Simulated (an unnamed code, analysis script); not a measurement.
# Fixed-spin-moment curve of GdPdN

Is GdPdN magnetic, nearly magnetic or plainly paramagnetic? E(M) and M(B) tell.

Calculated with the unnamed code; PBE with U = 4.2 eV on Gd f (ortho-atomic projectors), PAW set soft_1.

This is a report of a sequence of runs, with most program output left out.

## (1) The structure

Symmetry: P6_3/mmc, No. 194, hexagonal system. The conventional cell has a = 4.092 Å, b = 4.092 Å, c = 7.527 Å, α = 90.00°, β = 90.00°, γ = 120.00°. Nearest to Gd lie 6 N at 3.02 Å and 6 Pd at 3.02 Å. Nearest to N lie 3 Pd at 2.36 Å and 6 Gd at 3.02 Å. Nearest to Pd lie 3 N at 2.36 Å. Invented: GdPPd (P6_3/mmc) with N for P. Farther neighbours and most contacts between anions are not listed.

The cell was made by swapping elements in a known structure type, so the compound is hypothetical in this form.

The cell of this run holds 6 atoms, 2 of them with a starting moment; values «a cell» refer to the cell of the run in question.

## (2) Starting state

A collinear run comes first: it shows whether moments survive, and how large they are.

input.yaml reads:

```yaml
crystal:
  lattice:
    - [4.091719, 0.0, 0.0]
    - [-2.04586, 3.543533, 0.0]
    - [0.0, 0.0, 7.526577]
  atoms:
    - { symbol: Gd, position: [0.0, 0.0, 0.0], spin: 7.0 }
    - { symbol: Gd, position: [0.0, 0.0, 0.5], spin: 7.0 }
    - { symbol: "N", position: [0.66666667, 0.33333333, 0.25] }
    - { symbol: "N", position: [0.33333333, 0.66666667, 0.75] }
    - { symbol: Pd, position: [0.66666667, 0.33333333, 0.75] }
    - { symbol: Pd, position: [0.33333333, 0.66666667, 0.25] }
magnetization:
  spin_polarized: true
kpoints:
  mp_grid: { grid: [4, 4, 2] }
hamiltonian:
  xc: pbe
  hubbard:
    projectors: ortho-atomic
    sites: [{ species: Gd, l: f, u_eff: 4.2 }]
  pseudopotentials: { kind: paw, paw: { folder: soft_1 } }
scf:
  occupations: { method: fermi_dirac, width: 0.02 }
  max_iter: 120
  convergence: { dr2_threshold: 1.0e-08 }
output:
  write_density: true
  write_potential: true
  elf: true
  volumetric_format: npy
```

On the command line:

```console
dft run input.yaml --threads 2 --pin off --max-ram 5120MiB --backend cpu --events-out ev --progress --plain --runs-dir out
```

Wall time 6.9 s (2 threads of Arm Neoverse V1, shared host); peak memory 0.49 GiB; 13 s of CPU time.

Spin moment in the atom's sphere by atom:

```csv
atom,spin moment in the atom's sphere (μB)
Gd1,7.08
Gd2,7.08
N3,-0.06
N4,-0.06
Pd5,-0.05
Pd6,-0.05
```

Tables count atoms from 1; parts of the log count from 0.

The run ends ferromagnetic, with a net moment of 14.3 μB a cell. Only this order was typed.

Spin density in the ac plane at fractional y = 0.333, with atoms of N and Pd within 0.2 Å of it.

Values in e/Å³, 24 rows by 14 columns, each cell a mean:
```
 0.013  0.018  0.021  0.020  0.014  0.010  0.007  0.006  0.004  0.004  0.004  0.005  0.007  0.009
 0.010  0.012  0.013  0.012  0.010  0.009  0.007  0.006  0.004  0.003  0.003  0.005  0.007  0.008
 0.007  0.007  0.007  0.007  0.007  0.007  0.006  0.003 -0.001 -0.003 -0.001  0.002  0.005  0.007
 0.005  0.004  0.004  0.004  0.005  0.005  0.003 -0.003 -0.012 -0.014 -0.013 -0.007  0.002  0.004
 0.003  0.002  0.002  0.002  0.003  0.003 -0.001 -0.012 -0.025 -0.023 -0.025 -0.019 -0.003  0.002
 0.002  0.001  0.001  0.001  0.002  0.002 -0.003 -0.019 -0.038 -0.039 -0.039 -0.028 -0.006  0.001
 0.002  0.002  0.001  0.002  0.002  0.002 -0.002 -0.016 -0.032 -0.030 -0.032 -0.024 -0.004  0.002
 0.004  0.004  0.003  0.003  0.004  0.004  0.002 -0.006 -0.016 -0.017 -0.017 -0.011  0.000  0.004
 0.006  0.006  0.006  0.006  0.006  0.006  0.005  0.001 -0.004 -0.007 -0.005 -0.001  0.004  0.006
 0.009  0.010  0.010  0.010  0.009  0.008  0.007  0.005  0.003  0.002  0.002  0.004  0.006  0.008
 0.012  0.016  0.018  0.017  0.013  0.010  0.007  0.006  0.004  0.004  0.004  0.005  0.007  0.009
 0.014  0.021  0.026  0.024  0.016  0.010  0.007  0.005  0.004  0.003  0.003  0.004  0.006  0.009
 0.013  0.021  0.027  0.024  0.015  0.009  0.005  0.003  0.002  0.001  0.002  0.003  0.005  0.007
 0.011  0.017  0.021  0.019  0.012  0.008  0.004  0.002  0.000 -0.001  0.000  0.001  0.003  0.006
 0.008  0.012  0.014  0.013  0.009  0.005  0.002 -0.001 -0.004 -0.005 -0.004 -0.002  0.001  0.004
 0.006  0.008  0.010  0.009  0.006  0.003 -0.001 -0.005 -0.014 -0.020 -0.016 -0.008 -0.002  0.002
 0.004  0.006  0.007  0.007  0.004  0.002 -0.004 -0.011 -0.035 -0.052 -0.040 -0.019 -0.005  0.000
 0.003  0.005  0.006  0.005  0.003  0.001 -0.005 -0.016 -0.040 -0.043 -0.042 -0.026 -0.007 -0.001
 0.003  0.005  0.006  0.006  0.004  0.001 -0.005 -0.014 -0.040 -0.053 -0.045 -0.023 -0.006 -0.001
 0.005  0.007  0.009  0.008  0.006  0.003 -0.002 -0.007 -0.020 -0.030 -0.023 -0.011 -0.003  0.001
 0.007  0.010  0.013  0.012  0.008  0.005  0.001 -0.002 -0.007 -0.009 -0.007 -0.004  0.000  0.003
 0.010  0.015  0.018  0.017  0.011  0.007  0.003  0.001 -0.001 -0.002 -0.002  0.000  0.002  0.005
 0.013  0.020  0.026  0.023  0.014  0.009  0.005  0.003  0.001  0.001  0.001  0.002  0.004  0.007
 0.014  0.022  0.028  0.025  0.016  0.010  0.006  0.004  0.003  0.003  0.003  0.004  0.006  0.008
```
Columns run along a (4.1 Å), rows up along c (7.5 Å). Atoms in or near the plane, at fractional coordinates: N at (0.67, 0.25), Pd at (0.67, 0.75).

Valence density in the ac plane at fractional y = 0.333, with atoms of N and Pd within 0.2 Å of it. It is the smooth field of the valence electrons, not physical close to the nuclei.

Ten steps, logarithmic in the rise over the least value, from '_' (0 e/Å³) to '@' (16 e/Å³), each cell a mean:
```
__......____________________
____..__________........____
____________..::------::....
__________..::==******++::..
............--**%%@@%%##==::
............==##@@@@@@%%++::
............==**@@@@@@##==::
..______....::==######**--..
__________....::======--::..
______________....::......__
__......____________________
__......____________________
__......____________________
__......____________________
__......______....::::..____
..............::--====--....
............::--++**++==::..
....::......::==******++--..
............::==******++--..
..............--==++==--::..
__......____....::--::::..__
__......________......______
__......____________________
__......____________________
```
Columns run along a (4.1 Å), rows up along c (7.5 Å). Atoms in or near the plane, at fractional coordinates: N at (0.67, 0.25), Pd at (0.67, 0.75).

ELF in the ac plane at fractional y = 0.333, with atoms of N and Pd within 0.2 Å of it. It is the smooth field of the valence electrons, not physical close to the nuclei.

Ten even steps from '_' (0.05) to '@' (0.84), each cell a mean:
```
____....______..........____
____________..::::::::::..__
__________..::::--------::..
............::==========::..
..::::::::..--====::--==--..
::::----::..--==--::::==--..
::::----::..--==--::--==--..
............::==========--..
..______....::--======--::..
____________::::::::::::::..
______________..::::::::..__
__......________......______
__......________......______
____....______::--==--::..__
............::++##%%%%**--..
..::::::....==%%@@@@@@@@++::
..::::::..::**@@%%##%%@@##--
..::::::..::##@@++..==%%##==
..::::::..::**@@##==**@@##--
..::::::..::++%%@@@@@@@@**--
....::......--**%%@@%%##==..
____....____..--++++++==..__
__......________........____
__..::..____________________
```
Columns run along a (4.1 Å), rows up along c (7.5 Å). Atoms in or near the plane, at fractional coordinates: N at (0.67, 0.25), Pd at (0.67, 0.75).

## (3) Mesh refined

Levels at the Fermi energy are partly filled, so moments and energy differences can hang on the k-mesh, and the state is solved again on a denser one.

input.yaml, the sections that differ from step 2:

```yaml
crystal:
  lattice:
    - [4.091719, 0.0, 0.0]
    - [-2.04586, 3.543533, 0.0]
    - [0.0, 0.0, 7.526577]
  atoms:
    - { symbol: Gd, position: [0.0, 0.0, 0.0], spin: 7.08 }
    - { symbol: Gd, position: [0.0, 0.0, 0.5], spin: 7.08 }
    - { symbol: "N", position: [0.66666667, 0.33333333, 0.25] }
    - { symbol: "N", position: [0.33333333, 0.66666667, 0.75] }
    - { symbol: Pd, position: [0.66666667, 0.33333333, 0.75] }
    - { symbol: Pd, position: [0.33333333, 0.66666667, 0.25] }
kpoints:
  mp_grid: { grid: [11, 11, 5] }
basis:
  ecutwfc: 420.0
checkpoint:
  read: start
  write: ck
  compress: false
  write_wavefunctions: false
  write_every: 100000
# magnetization, hamiltonian, scf: as in step 2
# output: removed
```

Wall time 19 s (2 threads); peak memory 0.77 GiB.

Spin moment in the atom's sphere by atom:

```csv
atom,spin moment in the atom's sphere (μB)
Gd1,7.05
Gd2,7.05
N3,-0.09
N4,-0.09
Pd5,-0.06
Pd6,-0.06
```

The run ends ferromagnetic, with a net moment of 14.1 μB a cell, against 14.3 μB on the first mesh.

## (4) The non-magnetic reference

The state without spin is the zero of E(M).

input.yaml, the sections that differ from step 3:

```yaml
crystal:
  lattice:
    - [4.091719, 0.0, 0.0]
    - [-2.04586, 3.543533, 0.0]
    - [0.0, 0.0, 7.526577]
  atoms:
    - { symbol: Gd, position: [0.0, 0.0, 0.0] }
    - { symbol: Gd, position: [0.0, 0.0, 0.5] }
    - { symbol: "N", position: [0.66666667, 0.33333333, 0.25] }
    - { symbol: "N", position: [0.33333333, 0.66666667, 0.75] }
    - { symbol: Pd, position: [0.66666667, 0.33333333, 0.75] }
    - { symbol: Pd, position: [0.33333333, 0.66666667, 0.25] }
# kpoints, hamiltonian, scf, basis: as in step 3
# magnetization: removed
# checkpoint: removed
```

On the command line:

```console
dft run input.yaml --threads 1 --pin off --max-ram 2560MiB --backend cpu --events-out ev --progress --plain --runs-dir out
```

Wall time 2.2 min (1 thread); peak memory 0.56 GiB.

The free collinear run lies 17047 meV below it.

## (5) Total moment fixed at 1.778 μB

Two Fermi levels, one a spin, hold the total moment exactly, which reaches states that a free run would leave.

input.yaml, the sections that differ from step 4:

```yaml
crystal:
  lattice:
    - [4.091719, 0.0, 0.0]
    - [-2.04586, 3.543533, 0.0]
    - [0.0, 0.0, 7.526577]
  atoms:
    - { symbol: Gd, position: [0.0, 0.0, 0.0], spin: 0.889 }
    - { symbol: Gd, position: [0.0, 0.0, 0.5], spin: 0.889 }
    - { symbol: "N", position: [0.66666667, 0.33333333, 0.25] }
    - { symbol: "N", position: [0.33333333, 0.66666667, 0.75] }
    - { symbol: Pd, position: [0.66666667, 0.33333333, 0.75] }
    - { symbol: Pd, position: [0.33333333, 0.66666667, 0.25] }
magnetization:
  spin_polarized: true
  initial_magnetization: 1.778
  spin_locking: { lock_magnetization: hard }
# kpoints, hamiltonian, scf, basis: as in step 4
```

It took 6.1 min on 1 thread; peak memory 0.89 GiB.

The run was cut off at the time left to it in the session, and no result is taken from it.

## (6) Total moment fixed at 3.556 μB

input.yaml, the sections that differ from step 5:

```yaml
crystal:
  lattice:
    - [4.091719, 0.0, 0.0]
    - [-2.04586, 3.543533, 0.0]
    - [0.0, 0.0, 7.526577]
  atoms:
    - { symbol: Gd, position: [0.0, 0.0, 0.0], spin: 1.778 }
    - { symbol: Gd, position: [0.0, 0.0, 0.5], spin: 1.778 }
    - { symbol: "N", position: [0.66666667, 0.33333333, 0.25] }
    - { symbol: "N", position: [0.33333333, 0.66666667, 0.75] }
    - { symbol: Pd, position: [0.66666667, 0.33333333, 0.75] }
    - { symbol: Pd, position: [0.33333333, 0.66666667, 0.25] }
magnetization:
  spin_polarized: true
  initial_magnetization: 3.556
  spin_locking: { lock_magnetization: hard }
# kpoints, hamiltonian, scf, basis: as in step 5
```

It took 6.2 min on 1 thread; peak memory 1.6 GiB.

The run was cut off at the time left to it in the session, and no result is taken from it.

## (7) Total moment fixed at 5.333 μB

input.yaml, the sections that differ from step 6:

```yaml
crystal:
  lattice:
    - [4.091719, 0.0, 0.0]
    - [-2.04586, 3.543533, 0.0]
    - [0.0, 0.0, 7.526577]
  atoms:
    - { symbol: Gd, position: [0.0, 0.0, 0.0], spin: 2.6665 }
    - { symbol: Gd, position: [0.0, 0.0, 0.5], spin: 2.6665 }
    - { symbol: "N", position: [0.66666667, 0.33333333, 0.25] }
    - { symbol: "N", position: [0.33333333, 0.66666667, 0.75] }
    - { symbol: Pd, position: [0.66666667, 0.33333333, 0.75] }
    - { symbol: Pd, position: [0.33333333, 0.66666667, 0.25] }
magnetization:
  spin_polarized: true
  initial_magnetization: 5.333
  spin_locking: { lock_magnetization: hard }
# kpoints, hamiltonian, scf, basis: as in step 6
```

Wall time 6.2 min (1 thread); peak memory 0.9 GiB.

The run was cut off at the time left to it in the session, and no result is taken from it.

## (8) Total moment fixed at 7.111 μB

input.yaml, the sections that differ from step 7:

```yaml
crystal:
  lattice:
    - [4.091719, 0.0, 0.0]
    - [-2.04586, 3.543533, 0.0]
    - [0.0, 0.0, 7.526577]
  atoms:
    - { symbol: Gd, position: [0.0, 0.0, 0.0], spin: 3.5555 }
    - { symbol: Gd, position: [0.0, 0.0, 0.5], spin: 3.5555 }
    - { symbol: "N", position: [0.66666667, 0.33333333, 0.25] }
    - { symbol: "N", position: [0.33333333, 0.66666667, 0.75] }
    - { symbol: Pd, position: [0.66666667, 0.33333333, 0.75] }
    - { symbol: Pd, position: [0.33333333, 0.66666667, 0.25] }
magnetization:
  spin_polarized: true
  initial_magnetization: 7.111
  spin_locking: { lock_magnetization: hard }
# kpoints, hamiltonian, scf, basis: as in step 7
```

The job ended after 6.2 min (1 thread; peak memory 1.7 GiB).

The run was cut off at the time left to it in the session, and no result is taken from it.

## (9) Total moment fixed at 8.889 μB

input.yaml, the sections that differ from step 8:

```yaml
crystal:
  lattice:
    - [4.091719, 0.0, 0.0]
    - [-2.04586, 3.543533, 0.0]
    - [0.0, 0.0, 7.526577]
  atoms:
    - { symbol: Gd, position: [0.0, 0.0, 0.0], spin: 4.4445 }
    - { symbol: Gd, position: [0.0, 0.0, 0.5], spin: 4.4445 }
    - { symbol: "N", position: [0.66666667, 0.33333333, 0.25] }
    - { symbol: "N", position: [0.33333333, 0.66666667, 0.75] }
    - { symbol: Pd, position: [0.66666667, 0.33333333, 0.75] }
    - { symbol: Pd, position: [0.33333333, 0.66666667, 0.25] }
magnetization:
  spin_polarized: true
  initial_magnetization: 8.889
  spin_locking: { lock_magnetization: hard }
# kpoints, hamiltonian, scf, basis: as in step 8
```

Run time: 6.2 min. Hardware: 1 thread; peak memory 1.7 GiB.

The run was cut off at the time left to it in the session, and no result is taken from it.

## (10) Total moment fixed at 16 μB

input.yaml, the sections that differ from step 9:

```yaml
crystal:
  lattice:
    - [4.091719, 0.0, 0.0]
    - [-2.04586, 3.543533, 0.0]
    - [0.0, 0.0, 7.526577]
  atoms:
    - { symbol: Gd, position: [0.0, 0.0, 0.0], spin: 8.0 }
    - { symbol: Gd, position: [0.0, 0.0, 0.5], spin: 8.0 }
    - { symbol: "N", position: [0.66666667, 0.33333333, 0.25] }
    - { symbol: "N", position: [0.33333333, 0.66666667, 0.75] }
    - { symbol: Pd, position: [0.66666667, 0.33333333, 0.75] }
    - { symbol: Pd, position: [0.33333333, 0.66666667, 0.25] }
magnetization:
  spin_polarized: true
  initial_magnetization: 16.0
  spin_locking: { lock_magnetization: hard }
# kpoints, hamiltonian, scf, basis: as in step 9
```

It took 64 s on 1 thread; peak memory 0.76 GiB.

The energy is -16133 meV from the state without spin, and the largest site carries 7.20 μB.

The other 3 runs of this kind were made alike; their results stand in the table below.

## (11) Other settings

A test of how the program answers to a changed input.

input.yaml, the sections that differ from step 10:

```yaml
crystal:
  lattice:
    - [4.091719, 0.0, 0.0]
    - [-2.04586, 3.543533, 0.0]
    - [0.0, 0.0, 7.526577]
  atoms:
    - { symbol: Gd, position: [0.0, 0.0, 0.0], spin: 4.4445 }
    - { symbol: Gd, position: [0.0, 0.0, 0.5], spin: 4.4445 }
    - { symbol: "N", position: [0.66666667, 0.33333333, 0.25] }
    - { symbol: "N", position: [0.33333333, 0.66666667, 0.75] }
    - { symbol: Pd, position: [0.66666667, 0.33333333, 0.75] }
    - { symbol: Pd, position: [0.33333333, 0.66666667, 0.25] }
magnetization:
  spin_polarized: true
  initial_magnetization: 8.889
  spin_locking: { lock_magnetization: hard }
scf:
  occupations: { method: fermi_dirac, width: 0.3 }
  max_iter: 120
  convergence: { dr2_threshold: 1.0e-08 }
  n_extra_bands: 0
# kpoints, hamiltonian, basis: as in step 10
```

On the command line:

```console
dft run input.yaml --threads 2 --pin off --max-ram 5120MiB --backend cpu --events-out ev --progress --plain --runs-dir out
```

It took 0.06 s on 2 threads; peak memory 0.07 GiB.

The run ended with an error.

The program's message: “Error: inconsistent input (scf.n_extra_bands, scf.occupations.method, magnetization.spin_locking.lock_magnetization): n_bands = 46 leaves no empty band above the 46 bands that the fuller spin channel …”

The change that led to it: scf.n_extra_bands = 0 and scf.occupations = {"method": "fermi_dirac", "width": 0.3}.

## (12) E(M) and M(B)

Table of energy less the state without spin by total moment:

```csv
total moment (μB/cell),energy less the state without spin (meV/cell)
0.00,0
10.67,-14504
12.44,-16198
14.22,-17036
16.00,-16133
```

The field that holds a moment is half the difference of the two Fermi levels over μB.

Field that holds the moment against total moment:

```csv
total moment (μB/cell),field that holds the moment (T)
10.67,-18121
12.44,-14836
14.22,2332
16.00,13108
```

Site moments:

```csv
total (μB),Gd no. 1 (μB),Gd no. 2 (μB),N no. 3 (μB),N no. 4 (μB),Pd no. 5 (μB),Pd no. 6 (μB)
10.67,6.761,6.761,-0.5729,-0.5729,-0.3925,-0.3925
12.44,6.902,6.902,-0.3044,-0.3044,-0.2101,-0.2101
14.22,7.062,7.062,-0.0616,-0.0616,-0.0425,-0.0425
16,7.202,7.202,0.1907,0.1907,0.1651,0.1651
```

The curve does not join the state without spin smoothly (the slope dE/dM at the first moment does not lead to it, since local moments or a jump lie between), so that state is only the zero of energy, and no Stoner or Landau analysis is made.

## (13) What came out

```json
{"state of the free run": "ferromagnetic", "net moment of the free run": "14.1 μB", "energy of the free run from the state without spin": "-17047 meV a cell", "lowest of the fixed moments tried": "M = 14.222 μB, -17036 meV"}
```

At this level the system is magnetic: the free run keeps 7.05 μB on the largest site. No other order was typed. The free run, at 14.1 μB, lies 17047 meV under the state without spin and so below every fixed moment tried: the minimum falls between two of them. Among the fixed moments, E(M) falls 17036 meV below the state without spin and is lowest near 14.222 μB on this grid. The field acts on spins alone. The 9 fixed-moment runs took 35 min of wall time, added up.

[Logs and program files are shortened in this print: banners, set-up blocks, solver, clock and traceback lines can be left out without a mark of their own.]

[Logs are printed without paths, hosts, clocks, repeated set-up lines and the standing remarks that a program may print on its own settings, such as how far it seeks lower states.]

[Hosts, paths, dates, database ids (printed as entryN), source tags and the programs' standing remarks are cut or masked in the printed files.]
